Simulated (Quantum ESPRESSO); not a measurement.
# ZnS (F-43m): functionals and potentials for phonons

How much do the vibrations of ZnS (F-43m) move from one level of theory to another?

Method: DFT LDA, scalar-relativistic, plane waves, PseudoDojo norm-conserving pseudopotentials, in Quantum ESPRESSO 7.5.

The database entry behind the starting cell differs from later determinations by our own check (about 0.1 % short), so it need not match the best structure at ambient conditions.

## 1. Set-up

The structure is cubic, space group F-43m (No. 216). Conventional cell: a = 5.404 Å, b = 5.404 Å, c = 5.404 Å, α = 90.00°, β = 90.00°, γ = 90.00°. Nearest to Zn lie 4 S at 2.34 Å. Nearest to S lie 4 Zn at 2.34 Å. Farther neighbours and most contacts between anions are not listed.

## 2. A first look

Before anything dear is run, a loose run with smearing shows whether this is a metal and how far the cell is from rest.

probe.in reads:

```
&CONTROL
  calculation = 'scf'
  prefix      = 'x'
  outdir      = './tmp'
  pseudo_dir  = './pseudo'
  tprnfor     = .true.
  tstress     = .true.
  verbosity   = 'high'
/
&SYSTEM
  ibrav       = 0
  nat         = 2
  ntyp        = 2
  ecutwfc     = 84.0
  occupations = 'smearing'
  smearing    = 'gaussian'
  degauss     = 0.01
/
&ELECTRONS
  conv_thr         = 1.0d-07
  mixing_beta      = 0.7
  electron_maxstep = 100
/
ATOMIC_SPECIES
 Zn     65.3800  Zn.upf
 S      32.0600  S.upf
CELL_PARAMETERS angstrom
     0.000000000    2.702000000    2.702000000
     2.702000000    0.000000000    2.702000000
     2.702000000    2.702000000    0.000000000
ATOMIC_POSITIONS crystal
 Zn     0.250000000   0.250000000   0.250000000
 S      0.000000000   0.000000000   0.000000000
K_POINTS automatic
 6 6 6 0 0 0
```

Launch:

```console
$ OMP_NUM_THREADS=1 mpirun -n 4 pw.x -nk 4 -in probe.in > probe.out
```

What it wrote:

```text
[banners, grids, parts of the stress and lines that vanish by symmetry left out]
Program PWSCF v.7.5
     Message from routine setup:
     using ibrav=0 with symmetry is DISCOURAGED, use correct ibrav instead
[...]
kinetic-energy cutoff     =      84.0000  Ry
     charge density cutoff     =     336.0000  Ry
     scf convergence threshold =      1.0E-07
[...]
Exchange-correlation= SLA  PW   NOGX NOGC
                           (   1   4   0   0   0   0   0)
[...]
24 Sym. Ops. (no inversion) found
[...]
(     0          1          0      )
                  (     0          0          1      )
[...]
( -0.0000000  1.0000000  0.0000000 )
                  ( -0.0000000  0.0000000  1.0000000 )
[...]
(     1          0         -1      )
                  (     0          0         -1      )
[...]
(  0.0000000  1.0000000 -0.0000000 )
[...]
(     1         -1          0      )
                  (     0         -1          0      )
[...]
(  0.0000000 -0.0000000  1.0000000 )
                  (  0.0000000 -1.0000000  0.0000000 )
[...]
number of k points=    16  Gaussian smearing, width (Ry)=  0.0100
[...]
End of self-consistent calculation
[...]
the Fermi energy is     8.2190 ev
!    total energy              =    -440.07797295 Ry
[...]
convergence has been achieved in   7 iterations
[...]
atom    1 type  1   force =     0.00000000    0.00000000    0.00000000
     atom    2 type  2   force =     0.00000000    0.00000000   -0.00000000
[...]
Total force =     0.000000     Total SCF correction =     0.000000
[...]
total   stress  (Ry/bohr**3)                   (kbar)     P=      -43.89
[...]
XML data file, charge density, pseudopotentials, collected wavefunctions

   JOB DONE.
```

The job ended after 15 s (4 MPI ranks of Intel Xeon at 2.50GHz (Skylake/Cascade Lake), shared host; 51 s of CPU time).

This step gave:

| Quantity | Value |
| --- | --- |
| volume per atom | 19.73 Å³ |
| pressure | -4.389 GPa |
| gap on the k-mesh | 1.857 eV |

A gap of 1.9 eV opens on this mesh, so the crystal is taken as an insulator; the start stands at -4.4 GPa.

## 3. Relaxing the cell and atoms

The relaxation runs at a cutoff a fifth above that of the response, since stress converges more slowly with the basis than frequencies do. Forces and stress are brought to rest with tight thresholds.

relax.in reads:

```
&CONTROL
  calculation   = 'vc-relax'
  prefix        = 'x'
  outdir        = './tmp'
  pseudo_dir    = './pseudo'
  tprnfor       = .true.
  tstress       = .true.
  forc_conv_thr = 2.0d-05
  etot_conv_thr = 1.0d-07
  nstep         = 40
/
&SYSTEM
  ibrav       = 0
  nat         = 2
  ntyp        = 2
  ecutwfc     = 101
  occupations = 'fixed'
  nbnd        = 15
/
&ELECTRONS
  conv_thr         = 1.0d-11
  mixing_beta      = 0.7
  electron_maxstep = 100
/
&IONS
/
&CELL
  press_conv_thr = 0.2
/
ATOMIC_SPECIES
 Zn     65.3800  Zn.upf
 S      32.0600  S.upf
CELL_PARAMETERS angstrom
     0.000000000    2.702000000    2.702000000
     2.702000000    0.000000000    2.702000000
     2.702000000    2.702000000    0.000000000
ATOMIC_POSITIONS crystal
 Zn     0.250000000   0.250000000   0.250000000
 S      0.000000000   0.000000000   0.000000000
K_POINTS automatic
 8 8 8 0 0 0
```

Launch:

```console
$ OMP_NUM_THREADS=1 mpirun -n 4 pw.x -nk 4 -in relax.in > relax.out
```

What it wrote:

```text
[banners, grids, parts of the stress and lines that vanish by symmetry left out]
[banner, memory and clock lines left out]
Program PWSCF v.7.5

[...]
kinetic-energy cutoff     =     101.0000  Ry
     charge density cutoff     =     404.0000  Ry
     scf convergence threshold =      1.0E-11
[...]
energy convergence thresh.=      1.0E-07
     force convergence thresh. =      2.0E-05
     press convergence thresh. =      2.0E-01
     Exchange-correlation= SLA  PW   NOGX NOGC
                           (   1   4   0   0   0   0   0)
[...]
24 Sym. Ops. (no inversion) found
[...]
number of k points=    29
[...]
End of self-consistent calculation
[...]
highest occupied, lowest unoccupied level (ev):     7.0312    8.8894
!    total energy              =    -440.07824028 Ry
[...]
convergence has been achieved in   9 iterations
[...]
atom    1 type  1   force =     0.00000000   -0.00000000   -0.00000000
     atom    2 type  2   force =    -0.00000000    0.00000000    0.00000000
     Total force =     0.000000     Total SCF correction =     0.000000
[...]
total   stress  (Ry/bohr**3)                   (kbar)     P=      -44.46
[...]
number of bfgs steps    =   0
[...]
CELL_PARAMETERS (angstrom)
[...]
ATOMIC_POSITIONS (crystal)
Zn               0.2500000000        0.2500000000        0.2500000000
S                0.0000000000       -0.0000000000       -0.0000000000
[...]
New effective cutoffs (rho, wfc):  410.09  102.54
[...]
End of self-consistent calculation
[...]
highest occupied, lowest unoccupied level (ev):     7.3658    9.3239
!    total energy              =    -440.07974133 Ry
[...]
convergence has been achieved in   8 iterations
[...]
atom    1 type  1   force =    -0.00000000   -0.00000000    0.00000000
     atom    2 type  2   force =     0.00000000    0.00000000   -0.00000000
     Total force =     0.000000     Total SCF correction =     0.000000
[...]
total   stress  (Ry/bohr**3)                   (kbar)     P=      -28.93
[...]
number of bfgs steps    =   1
[...]
CELL_PARAMETERS (angstrom)
[...]
ATOMIC_POSITIONS (crystal)
Zn               0.2500000000        0.2500000000        0.2500000000
S               -0.0000000000       -0.0000000000        0.0000000000
[...]
New effective cutoffs (rho, wfc):  419.62  104.92
[...]
End of self-consistent calculation
[...]
highest occupied, lowest unoccupied level (ev):     7.8892   10.0009
!    total energy              =    -440.08069656 Ry
[...]
convergence has been achieved in   9 iterations
[...]
atom    1 type  1   force =    -0.00000000   -0.00000000    0.00000000
     atom    2 type  2   force =     0.00000000    0.00000000   -0.00000000
     Total force =     0.000000     Total SCF correction =     0.000000
[...]
total   stress  (Ry/bohr**3)                   (kbar)     P=       -2.10
[...]
number of bfgs steps    =   2
[...]
CELL_PARAMETERS (angstrom)
[...]
ATOMIC_POSITIONS (crystal)
[...]
New effective cutoffs (rho, wfc):  420.36  105.11
[...]
End of self-consistent calculation
[...]
highest occupied, lowest unoccupied level (ev):     7.9302   10.0538
!    total energy              =    -440.08070099 Ry
[...]
convergence has been achieved in   8 iterations
[...]
atom    1 type  1   force =    -0.00000000   -0.00000000   -0.00000000
     atom    2 type  2   force =    -0.00000000    0.00000000   -0.00000000
     Total force =     0.000000     Total SCF correction =     0.000000
[...]
total   stress  (Ry/bohr**3)                   (kbar)     P=        0.14
[...]
number of bfgs steps    =   3
[...]
CELL_PARAMETERS (angstrom)
[...]
ATOMIC_POSITIONS (crystal)
[...]
New effective cutoffs (rho, wfc):  420.32  105.10
[...]
End of self-consistent calculation
[...]
highest occupied, lowest unoccupied level (ev):     7.9276   10.0505
!    total energy              =    -440.08070101 Ry
[...]
convergence has been achieved in   5 iterations
[...]
atom    1 type  1   force =     0.00000000    0.00000000    0.00000000
     atom    2 type  2   force =     0.00000000    0.00000000    0.00000000
     Total force =     0.000000     Total SCF correction =     0.000000
[...]
total   stress  (Ry/bohr**3)                   (kbar)     P=       -0.00
[...]
bfgs converged in   5 scf cycles and   4 bfgs steps
[...]
End of BFGS Geometry Optimization
     Final enthalpy           =    -440.0807010083 Ry
     File ./tmp/x.bfgs deleted, as requested
[...]
CELL_PARAMETERS (angstrom)
[...]
ATOMIC_POSITIONS (crystal)
Zn               0.2500000000        0.2500000000        0.2500000000
S               -0.0000000000       -0.0000000000        0.0000000000
[...]
Final scf calculation at the relaxed structure.
[...]
kinetic-energy cutoff     =     101.0000  Ry
     charge density cutoff     =     404.0000  Ry
     scf convergence threshold =      1.0E-13
[...]
press convergence thresh. =      2.0E-01
     Exchange-correlation= SLA  PW   NOGX NOGC
                           (   1   4   0   0   0   0   0)
[...]
24 Sym. Ops. (no inversion) found
[...]
number of k points=    29
[...]
End of self-consistent calculation
[...]
highest occupied, lowest unoccupied level (ev):     7.9277   10.0505
!    total energy              =    -440.08069924 Ry
[...]
convergence has been achieved in  12 iterations
[...]
atom    1 type  1   force =     0.00000000    0.00000000   -0.00000000
     atom    2 type  2   force =     0.00000000   -0.00000000   -0.00000000
     Total force =     0.000000     Total SCF correction =     0.000000
[...]
total   stress  (Ry/bohr**3)                   (kbar)     P=        0.01
[...]
XML data file, charge density, pseudopotentials, collected wavefunctions
```

Run time: 2.5 min. Hardware: 4 MPI ranks; 8.7 min of CPU time.

Relaxation path:

```csv
step,energy less that of the first step (eV),largest force (eV/Å),pressure (GPa),volume (Å³)
1,0.0000,0.0000,-4.45,39.45
2,-0.0204,0.0000,-2.89,38.57
3,-0.0334,0.0000,-0.21,37.26
4,-0.0335,0.0000,0.01,37.16
5,-0.0335,0.0000,0.00,37.17
6,-0.0335,0.0000,0.00,37.17
```

```csv
"conventional cell, symmetrised",before,after,change
a (Å),5.404,5.298,-2.0 %
b (Å),5.404,5.298,-2.0 %
c (Å),5.404,5.298,-2.0 %
volume (Å³/atom),19.73,18.58,-5.8 %
```

Final coordinates:

```cif
data_structure
_symmetry_space_group_name_H-M 'P 1'
_symmetry_Int_Tables_number 1
_cell_length_a 3.7459
_cell_length_b 3.7459
_cell_length_c 3.7459
_cell_angle_alpha 60.000
_cell_angle_beta 60.000
_cell_angle_gamma 60.000
_cell_volume 37.17
loop_
_atom_site_label
_atom_site_type_symbol
_atom_site_fract_x
_atom_site_fract_y
_atom_site_fract_z
_atom_site_occupancy
Zn1 Zn 0.25000 0.25000 0.25000 1
S2 S 0.00000 0.00000 0.00000 1
```

The last row of the table of steps is pw.x's closing run on a basis chosen anew for the final cell, so its energy can jump.

Numbers from this step:

| Item | Value |
| --- | --- |
| volume per atom | 18.58 Å³ |
| pressure | 0.001 GPa |
| gap on the k-mesh | 2.123 eV |

The volume changes by -5.8 % from the cell with which this run began.

## 4. Ground state

The response is built on this ground state, so it is converged far tighter than an energy would need. With a gap, occupations are fixed, which also allows the response to an electric field.

scf.in reads:

```
&CONTROL
  calculation = 'scf'
  prefix      = 'x'
  outdir      = './tmp'
  pseudo_dir  = './pseudo'
  tprnfor     = .true.
  tstress     = .true.
/
&SYSTEM
  ibrav       = 0
  nat         = 2
  ntyp        = 2
  ecutwfc     = 84.0
  occupations = 'fixed'
  nbnd        = 15
/
&ELECTRONS
  conv_thr         = 1.0d-12
  mixing_beta      = 0.7
  electron_maxstep = 100
/
ATOMIC_SPECIES
 Zn     65.3800  Zn.upf
 S      32.0600  S.upf
CELL_PARAMETERS angstrom
     0.000000000    2.648769943    2.648769943
     2.648769943    0.000000000    2.648769943
     2.648769943    2.648769943    0.000000000
ATOMIC_POSITIONS crystal
 Zn     0.250000000   0.250000000   0.250000000
 S      0.000000000   0.000000000   0.000000000
K_POINTS automatic
 8 8 8 0 0 0
```

Launch:

```console
$ OMP_NUM_THREADS=1 mpirun -n 4 pw.x -nk 4 -in scf.in > scf.out
```

What it wrote:

```text
[banners, grids, parts of the stress and lines that vanish by symmetry left out]
[banner, memory and clock lines left out]
Program PWSCF v.7.5

[...]
kinetic-energy cutoff     =      84.0000  Ry
     charge density cutoff     =     336.0000  Ry
     scf convergence threshold =      1.0E-12
[...]
Exchange-correlation= SLA  PW   NOGX NOGC
                           (   1   4   0   0   0   0   0)
[...]
24 Sym. Ops. (no inversion) found
[...]
number of k points=    29
[...]
End of self-consistent calculation
[...]
highest occupied, lowest unoccupied level (ev):     7.9277   10.0506
!    total energy              =    -440.08068500 Ry
[...]
convergence has been achieved in  11 iterations
[...]
atom    1 type  1   force =     0.00000000   -0.00000000   -0.00000000
     atom    2 type  2   force =    -0.00000000    0.00000000    0.00000000
     Total force =     0.000000     Total SCF correction =     0.000000
[...]
total   stress  (Ry/bohr**3)                   (kbar)     P=        0.01
[...]
XML data file, charge density, pseudopotentials, collected wavefunctions
```

Elapsed: 33 s, on 4 MPI ranks; 1.8 min of CPU time.

The cell stands at 0.001 GPa, close enough for phonons.

(Continued in part 2 of 4.)

[Host names and launcher messages were left out of these logs when they were recorded.]

[Logs are printed without paths, hosts, clocks, repeated set-up lines and the standing remarks that a program may print on its own settings, such as how far it seeks lower states.]

[Hosts, paths, dates, database ids (printed as entryN), source tags and the programs' standing remarks are cut or masked in the printed files.]
